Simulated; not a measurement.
# The self-interstitial Mg_i (8-fold void) in MgO (Fm-3m) at charge −1, part 2 of 2

Aim: the structure, spin and electronic states of Mg_i (8-fold void) in MgO (Fm-3m) with charge −1. The model is a cell of 54 host atoms with 1 Mg put in.

Plane-wave PAW DFT, r2SCAN; relaxation and single points of a defect supercell at fixed charge in a uniform background.

So far: The structure; Relaxation, r2SCAN.

### 3. Levels and charges at this geometry

Level of this step: plane-wave PAW DFT, r2SCAN; single point of a charged defect supercell on the structure relaxed with r2SCAN.

The relaxed structure is kept and the sampling changed to a 2×2×2 shifted mesh. This run also reports how far each state near the gap is spread, and the spin density at the nuclei.

The sampling is now a 2×2×2 shifted mesh.

Input file qm1_M1.point/input.yaml:

```yaml
crystal:
  checkpoint: "../qm1_M1.relax.run"
  host: checkpoint
total_charge: -1
basis:
  ecutwfc: 500
  xc_grid: 2
hamiltonian:
  xc: r2scan
kpoints:
  mp_grid: { grid: [2, 2, 2], shift: [0.5, 0.5, 0.5] }
magnetization:
  spin_polarized: true
  initial_magnetization: 1
  spin_locking: { lock_magnetization: hard }
scf:
  occupations: { method: fermi_dirac, width: 0.01 }
  max_iter: 60
output:
  forces: true
  eigenvalues: true
  charged_corrections:
    epsilon: 3.23
    static_epsilon: 10.09
    defect_position: [0.25, 0.25, 0.916667]
  eigenstates: { localisation: true }
  populations: true
  efg: {}
  band_densities: [{ bands: [v1, v1] }, { bands: [c1, c1] }]
  write_density: true
  write_potential: true
  volumetric_format: npy
checkpoint:
  read: "../qm1_M1.relax.run"
  write: "../qm1_M1.point.run"
  compress: false
  write_wavefunctions: false
  write_every: 100000
```

The run is started by

```console
> dft run input.yaml --threads 4 --pin off --max-ram 7536MiB --backend cpu --events-out ev --progress --plain --runs-dir out
```

Numbers of over 12 decimals in the logs are rounded to 6 here.

The log of the run:

```text
[...]
crystal.checkpoint: the structure is that of <dir>, a `relax` run, at its step 10: its result, under r2scan at a charge of -1 e; 55 atoms read, 0 with a starting moment; crystal.structure_sha256 for this input is
[...]
Crystal: 55 atoms, lattice volume = 501.666 Å³
Basis set: ecut = 500 eV, 12675 PW (Γ), exchange–correlation on 144×144×144 points (8 copies of the dense FFT grid, shifted against one another)
Bands: 277, of which v1, the nominal top of the filled ones, is band 222 counted from 1 (221 counted from 0)
Symmetry: 1 space group operations
[...]
k-points: 4 of 8 (time reversal used)
[...]
Stability of the state it starts from, as read at its close in the collinear treatment: not read, because the mixer in use, unlike msr1, does not test its closes by its own steps (another_mixer); its run was given moments
Starting moments: Σ|m| = 1 μB on 55 of 55 sites; this step starts from the density that it was given
[...]
SCF iter  12: F=-69353.960373 eV  HF=-69353.960373 eV  |F-HF|=5.31e-9  |Δ(HF+E_count)|=   4.67e-8  Δρ=8.84e-7 (↑8.17e-7 ↓8.84e-7)  dr2=1.04e-8  dr2_τ=1.54e-10  dr2_m=2.24e-10  M=1.000 μB ∫|m|=1.035 μB  ethr=1.00e-11  ⟨swp⟩=9.0  Hψ=12516  notcnv=0
SCF 1 converged in 12 iterations: F = -69353.960373 eV  dr2 = 1.04e-8
[...]
this state was not tested for a lower state beside it, because the mixer in use, unlike msr1, does not test its closes by its own steps (another_mixer; see scf.mixing.algorithm and scf.lower_state_search)
SCF converged after 12 iterations
Magnetization: 1.0000 μB (222.0000 up, 221.0000 down)
Absolute magnetization: 1.0353 μB (∫|ρ↑−ρ↓|, with the PAW one-centre terms)
[...]
Per-site moments (μB) at R_I (Å): [(0.00282169, 0.797873), (0.010859, 0.880680), (0.00651849, 0.858905), [... 52 left out ...]
Free energy (F): -69353.960373 eV
[...]
Internal energy: -69353.960373 eV  (E = F + TS)
E sigma→0 (E₀):  -69353.960373 eV
Fermi energy:    15.129720 (↑ 15.462206, ↓ 14.602970) eV
[...]
--- Forces (eV/Å), atoms counted from 1 ---
  atom   1  Mg     0.03717966     0.03638301     0.09489304
  atom   2  O      0.10298862     0.11009204    -0.00836836
  [... 3 atoms left out ...]
  atom   6  O      0.00671823     0.02407256    -0.53304088
  atom   7  Mg    -0.10915751    -0.01901264     0.11114598
  [... 4 atoms left out ...]
  atom  12  O      0.53001514     0.17901380     0.00184584
  [... 6 atoms left out ...]
  atom  19  Mg    -0.01030532    -0.10683293     0.10896002
  [... 3 atoms left out ...]
  atom  23  Mg     0.18057783     0.03403190     0.18552325
  atom  24  O      0.17946735     0.52596711    -0.01123361
  atom  25  Mg    -0.13128112    -0.13052617    -0.02539247
  [... 3 atoms left out ...]
  atom  29  Mg     0.18454798     0.19384251    -0.14271742
  [... 25 atoms left out ...]
  atom  55  Mg    -0.18576895    -0.19206707     0.14204639
  max |Σ_I F_I| component: 1.20e-3 eV/Å
--- PAW observables at the nuclei: V_zz in 10²¹ V/m², potentials from the cell's mean, atoms counted from 1 ---
  [... 2 lines on atoms farther from the defect left out ...]
  atom   2  O  V_zz =    +0.989428   η = 0.1327   by run symmetry: allowed
            electrostatic potential = -624.600974 V   contact ρ = 2151.386921 e/Å³   contact ρ_s (e/Å³): all electrons +0.962108, valence +0.926812
  [... 6 lines on atoms farther from the defect left out ...]
  atom   6  O  V_zz =    -4.282541   η = 0.0936   by run symmetry: allowed
[...]
atom   7  Mg V_zz =    +0.917782   η = 0.8677   by run symmetry: allowed
[...]
atom  12  O  V_zz =    -4.265852   η = 0.1742   by run symmetry: allowed
[...]
atom  19  Mg V_zz =    +0.929024   η = 0.8275   by run symmetry: allowed
[...]
atom  23  Mg V_zz =    -0.170511   η = 0.8232   by run symmetry: allowed
[...]
atom  24  O  V_zz =    -4.261256   η = 0.1741   by run symmetry: allowed
[...]
atom  25  Mg V_zz =    +0.975421   η = 0.7430   by run symmetry: allowed
[...]
atom  29  Mg V_zz =    +1.510780   η = 0.1690   by run symmetry: allowed
[...]
atom  55  Mg V_zz =    +1.505526   η = 0.1347   by run symmetry: allowed
[...]
--- Charged-cell corrections in eV (Makov–Payne, q = -1.000 e, ε = 3.230 of the electrons, 10.090 with the ions) ---
[...]
E_corr1          = +0.810253  (monopole, q²α_M/2εL)
  F Makov-Payne    = n/a  (the rows are of the electrons' constant alone; dft place-levels tells what screens the charge)
[...]
--- Band table (eV; the first three rows and the last of 8) ---
[...]
[... further k-points left out ...]
--- Löwdin populations: 55 sites ---
  site symbol       q [e]    m [muB]
     0     Mg      8.4548     0.0159
     1      O      7.4250     0.0121
  [... 3 atoms left out ...]
     5      O      7.4529     0.0155
     6     Mg      8.4709     0.0187
  [... 4 atoms left out ...]
    11      O      7.4525     0.0157
  [... 6 atoms left out ...]
    18     Mg      8.4717     0.0191
  [... 3 atoms left out ...]
    22     Mg      8.4789     0.0068
    23      O      7.4525     0.0157
    24     Mg      8.4686     0.0122
  [... 3 atoms left out ...]
    28     Mg      8.8909     0.0688
  [... 25 atoms left out ...]
    54     Mg      8.8905     0.0689
  spilling = 0.009293 (of n_electrons = 443.000000)
--- Band densities, each state counted as filled ---
  window                                       electrons  max residual (eV)  cut levels
  bands: [v1, v1]                    1.000000 + 1.000000             3.1e-4           0
  bands: [c1, c1]                    1.000000 + 1.000000             3.0e-4           0
```

It took 2.8 min on 4 threads of Arm Neoverse V2, shared host; peak memory 4 GiB; 11 min of CPU time.

In the SCF lines HF is the Harris–Foulkes energy and dr2 the Hartree energy of the density residual, in eV; the loop may stop once dr2 is under the threshold and the program's other checks hold. Hψ counts applications of the Hamiltonian.

Under r2SCAN at a 2×2×2 shifted mesh the largest force component on this structure is 0.53 eV/Å, so it isn't at rest in these settings.

From eigenstates.tsv, first k-point; energies on the run's zero. The participation number counts the atoms that a state is spread over, of 55; bands count from 0.

| spin | band | energy (eV) | occupation | participation | largest share on | share |
| --- | --- | --- | --- | --- | --- | --- |
| down | 215 | 7.687 | 1.00 | 17.0 | O10 | 0.11 |
| down | 216 | 7.749 | 1.00 | 24.1 | O6 | 0.07 |
| down | 217 | 7.824 | 1.00 | 19.2 | O6 | 0.11 |
| down | 218 | 7.997 | 1.00 | 28.6 | O52 | 0.05 |
| down | 219 | 8.090 | 1.00 | 24.6 | O6 | 0.07 |
| down | 220 | 13.620 | 1.00 | 24.6 | Mg29 | 0.11 |
| down | 221 | 15.058 | 0.00 | 25.9 | Mg29 | 0.11 |
| down | 222 | 15.996 | 0.00 | 41.4 | Mg29 | 0.05 |
| down | 223 | 16.340 | 0.00 | 26.8 | Mg55 | 0.07 |
| down | 224 | 16.436 | 0.00 | 43.1 | O28 | 0.04 |
| down | 225 | 16.741 | 0.00 | 46.5 | O2 | 0.05 |
| up | 216 | 7.723 | 1.00 | 24.5 | O6 | 0.07 |
| up | 217 | 7.794 | 1.00 | 19.6 | O6 | 0.10 |
| up | 218 | 7.972 | 1.00 | 28.5 | O52 | 0.05 |
| up | 219 | 8.060 | 1.00 | 24.9 | O6 | 0.07 |
| up | 220 | 13.338 | 1.00 | 16.2 | Mg29 | 0.15 |
| up | 221 | 14.787 | 1.00 | 31.2 | Mg29 | 0.10 |
| up | 222 | 15.898 | 0.00 | 42.0 | Mg29 | 0.05 |
| up | 223 | 16.206 | 0.00 | 25.2 | Mg55 | 0.08 |
| up | 224 | 16.354 | 0.00 | 42.7 | Mg29 | 0.04 |
| up | 225 | 16.648 | 0.00 | 46.4 | O2 | 0.05 |
| up | 226 | 16.742 | 0.00 | 48.5 | O4 | 0.03 |

Löwdin populations of the atoms near the centre, and their excess over far atoms of the same element, which can also hold differences between inequivalent host sites (the log counts sites from 0):

| atom | distance from the centre (Å) | electrons | excess |
| --- | --- | --- | --- |
| Mg55 | 0.68 | 8.891 | 0.424 |
| O2 | 1.78 | 7.425 | -0.015 |
| O6 | 1.89 | 7.453 | 0.013 |
| O12 | 1.89 | 7.453 | 0.013 |
| O24 | 1.89 | 7.452 | 0.013 |
| Mg19 | 2.02 | 8.472 | 0.005 |
| Mg7 | 2.02 | 8.471 | 0.004 |
| Mg25 | 2.02 | 8.469 | 0.002 |

The atoms' spheres hold 0.43 of the 1 μB, none over 0.02 μB.

Contact couplings A = (2/3) μ0 ge μB gN μN ρs / (2S h), for each element's most abundant magnetic isotope:

| atom | isotope | distance from the centre (Å) | contact spin density (e/Å³) | A (MHz) |
| --- | --- | --- | --- | --- |
| O50 | 17O | 5.47 | 1.10 | -99.2 |
| O26 | 17O | 5.35 | 0.966 | -86.7 |
| O2 | 17O | 1.78 | 0.962 | -86.4 |
| O32 | 17O | 3.52 | 0.804 | -72.3 |
| O14 | 17O | 3.51 | 0.798 | -71.7 |
| O44 | 17O | 3.52 | 0.797 | -71.6 |
| O38 | 17O | 3.52 | 0.791 | -71.0 |
| O36 | 17O | 3.48 | 0.786 | -70.6 |
| O16 | 17O | 4.57 | 0.785 | -70.5 |
| O48 | 17O | 3.48 | 0.775 | -69.6 |

Spin density in the ab plane at fractional z = 0.917, through the centre, with atoms of O within 0.45 Å of it.

Ten even steps from '0' (-0.02 × 1e-2 e/Å³) to '9' (2.27 × 1e-2 e/Å³), each cell a mean:
```
0000000000000000000011111
0000000000000000000001111
0000000000000000000000111
0001000000010001000000011
0001100000012000000010001
0000000000001000000000000
0000000000000000000000000
0000000000000000000000000
0000000000001111100010000
0010000000000111100000000
0143000000000011100000000
0169300000011001100110000
0026300000012000100120000
0001100000000000000000000
0000000000000000000000000
0000000000000000000000000
0000000000000000000000000
0000000000000000000000000
0000000000000000000000000
0133100000012100000000000
0169300000038610000010000
0037500000015720000000000
0001100000000110000000000
0000000000000000000000000
```
Columns run along a (8.9 Å), rows up along b (8.9 Å). Atoms in or near the plane, at fractional coordinates: O at (0.15, 0.15), O at (0.15, 0.51), O at (0.51, 0.15).

Valence density in the ab plane at fractional z = 0.917, through the centre, with atoms of O within 0.45 Å of it. It is the smooth field of the valence electrons, not physical close to the nuclei.

Values in e/Å³, 13 rows by 16 columns, each cell a mean:
```
0.3 0.3 0.2 0.1 0.1 0.2 0.3 0.2 0.1 0.1 0.1 0.3 0.2 0.1 0.1 0.1
0.3 0.8 0.8 0.2 0.1 0.2 0.6 0.9 0.4 0.1 0.1 0.4 0.9 0.6 0.2 0.1
0.2 0.9 1.8 0.8 0.2 0.2 0.6 1.8 1.3 0.3 0.1 0.3 1.3 1.6 0.5 0.2
0.7 0.3 0.5 0.5 0.3 0.8 0.5 0.5 0.6 0.3 0.5 0.7 0.4 0.6 0.4 0.3
0.4 0.3 0.2 0.1 0.1 0.4 0.5 0.2 0.1 0.1 0.2 0.5 0.2 0.1 0.1 0.1
0.5 1.3 0.9 0.2 0.1 0.2 0.5 0.5 0.2 0.1 0.1 0.4 0.6 0.3 0.1 0.1
0.4 2.1 3.3 1.0 0.2 0.2 0.7 1.8 1.1 0.2 0.1 0.4 1.6 1.5 0.4 0.1
0.2 0.5 1.2 0.9 0.3 0.2 0.3 0.8 1.0 0.4 0.4 0.4 0.6 1.1 0.6 0.3
0.3 0.2 0.2 0.3 0.2 0.2 0.3 0.2 0.2 0.2 0.4 0.9 0.2 0.2 0.2 0.2
0.3 0.4 0.3 0.4 0.5 0.2 0.3 0.3 0.2 0.1 0.1 0.3 0.3 0.2 0.1 0.1
0.5 1.9 1.8 0.5 0.2 0.2 0.8 2.1 1.3 0.2 0.1 0.4 1.3 1.0 0.2 0.1
0.3 1.6 3.1 1.2 0.3 0.2 0.4 2.1 2.9 0.8 0.2 0.3 0.9 1.4 0.6 0.2
0.8 0.4 0.6 0.5 0.2 0.3 0.3 0.3 0.6 0.5 0.4 0.7 0.3 0.3 0.3 0.3
```
Columns run along a (8.9 Å), rows up along b (8.9 Å). Atoms in or near the plane, at fractional coordinates: O at (0.15, 0.15), O at (0.15, 0.51), O at (0.51, 0.15).

Electrostatic potential energy in the ab plane at fractional z = 0.917, through the centre, with atoms of O within 0.45 Å of it. With pseudopotentials it is smooth inside the atoms' cores, unlike the true potential.

Ten even steps from '0' (-15 eV) to '9' (12 eV), each cell a mean:
```
6568999875578999865689998
8888999998789999988889999
9988999999889999999899999
9963799999735999999448999
8961388888821698789515887
5786588656874687557856876
1379998511689997314799985
2258999730379998411689986
7568999875578999754689998
9888999998789999987889999
9734899999889999999889999
9700299999735999998448999
8830079888821698888404888
6885378766874687567855876
4678888754689986314799975
4567777754579997401689986
7677644666678999754689998
9888631468889999987789999
9977863368878999999899999
9711686568712699999448999
8710078778710178889515988
6751068767851057667856886
2477688755788687424799974
2268999753579998522689986
```
Columns run along a (8.9 Å; values clipped at the 3rd and 97th percentile), rows up along b (8.9 Å). Atoms in or near the plane, at fractional coordinates: O at (0.15, 0.15), O at (0.15, 0.51), O at (0.51, 0.15).

From the caveats of place-levels on the r2SCAN run of this state at a 2×2×2 shifted mesh, each cut to its opening words:

- charge −1 (1 μB): how wide its charge is, is not read beside other atoms or cores, and a band state would take no correction
- charge −1 (1 μB): a band-filling correction moves a carrier to the host's band edge, which changes its energy by -1.144 eV
- charge −1 (1 μB): its alignment with the host at atomic sites is doubtful: a part of the defect, Mg at [0.3816, 0.3819, 0.5204], stands 2.89 Å off the defect's place or the [...]
- charge −1 (1 μB): its alignment with the host at atomic sites is doubtful: the mean over the far sites moves by -0.2172 eV from their farther parts to their nearer, more than [...]
- charge −1 (1 μB): the host's ions (past the first shell or, of a walk that freed a part, those that it held) aren't shown at rest: they stand up to 0.212 Å off their sites, 1.84 [...]
- charge −1 (1 μB): its displacements don't fall off away from the defect: farther atoms stand 0.036 Å off the host's places
- charge −1 (1 μB): its moments are held at its close (magnetization.spin_locking), by a field of 0.071 eV a Bohr magneton, and its energy and levels are of the state that this [...]
- charge −1 (1 μB): flagged: stability check not made

### 4. What came out

| Item | Value |
| --- | --- |
| charge | −1 |
| total moment | 1.00 μB, locked in the input |
| energy gained in the first finished relaxation of this state as set up | 9.10 eV, from the start as set up |
| largest displacement from the places given at the start | 1.07 Å |
| neighbours of Mg55 | O 1.87, O 1.87, O 1.87, Mg 2.21, Mg 2.36, Mg 2.36, Mg 2.36 Å |
| states at the filling edge | highest filled above lowest empty |

What this shows: At charge −1 the cell relaxes by 9.10 eV from its start (a figure that depends in part on that start) in its first finished relaxation; after the last one (r2SCAN) atoms stand up to 1.07 Å from the places given at the start. place-levels (r2SCAN) holds charge −1 at 1 μB, and puts (0/−1) at 5.68 eV (with band filling) (no change of the lowest state) above the valence top, with a gap of 5.68 eV. The energy fell by 9.100 eV from the randomly displaced start; against the sites as typed, Mg29 ends farthest off, by 1.07 Å, once the mean shift is taken out. Mg55 ends 0.68 Å from where it was put, so the defect's name tells the start alone. Against a neutral run at the same places, place-levels reads the difference in charge as wide (3.29 Å where it is widest against the cell, wide from 1.26 Å); the carrier so read can be that of either run. Under r2SCAN at a 2×2×2 shifted mesh, the highest filled level lies above the lowest empty one, over k-points or spin channels, under a smearing of 0.01 eV. Under r2SCAN at a 2×2×2 shifted mesh, the place-levels run that reads this state adds a band-filling term of -1.14 eV, which it does where it finds carriers beyond a band edge of the host. Under r2SCAN the spin or a carrier reads as spread out; as far as it is, those hyperfine couplings shrink as the cell grows and aren't those of a centre alone. Limits: the images are only 8.9 Å apart; r2SCAN makes the gap too small and tends to spread out bound carriers; force components of up to 0.53 eV/Å remain in a run at the final settings.

[Logs are printed without paths, hosts, clocks, repeated set-up lines and the standing remarks that a program may print on its own settings, such as how far it seeks lower states.]

[Hosts, paths, dates, database ids (printed as entryN), source tags and the programs' standing remarks are cut or masked in the printed files.]

[A defect's name tells the site on which it was built; relaxed atoms can leave that site.]

[For some hosts the program warned that the k-mesh of the response run may be too coarse for force constants and the static dielectric constant; such warnings are not shown here.]
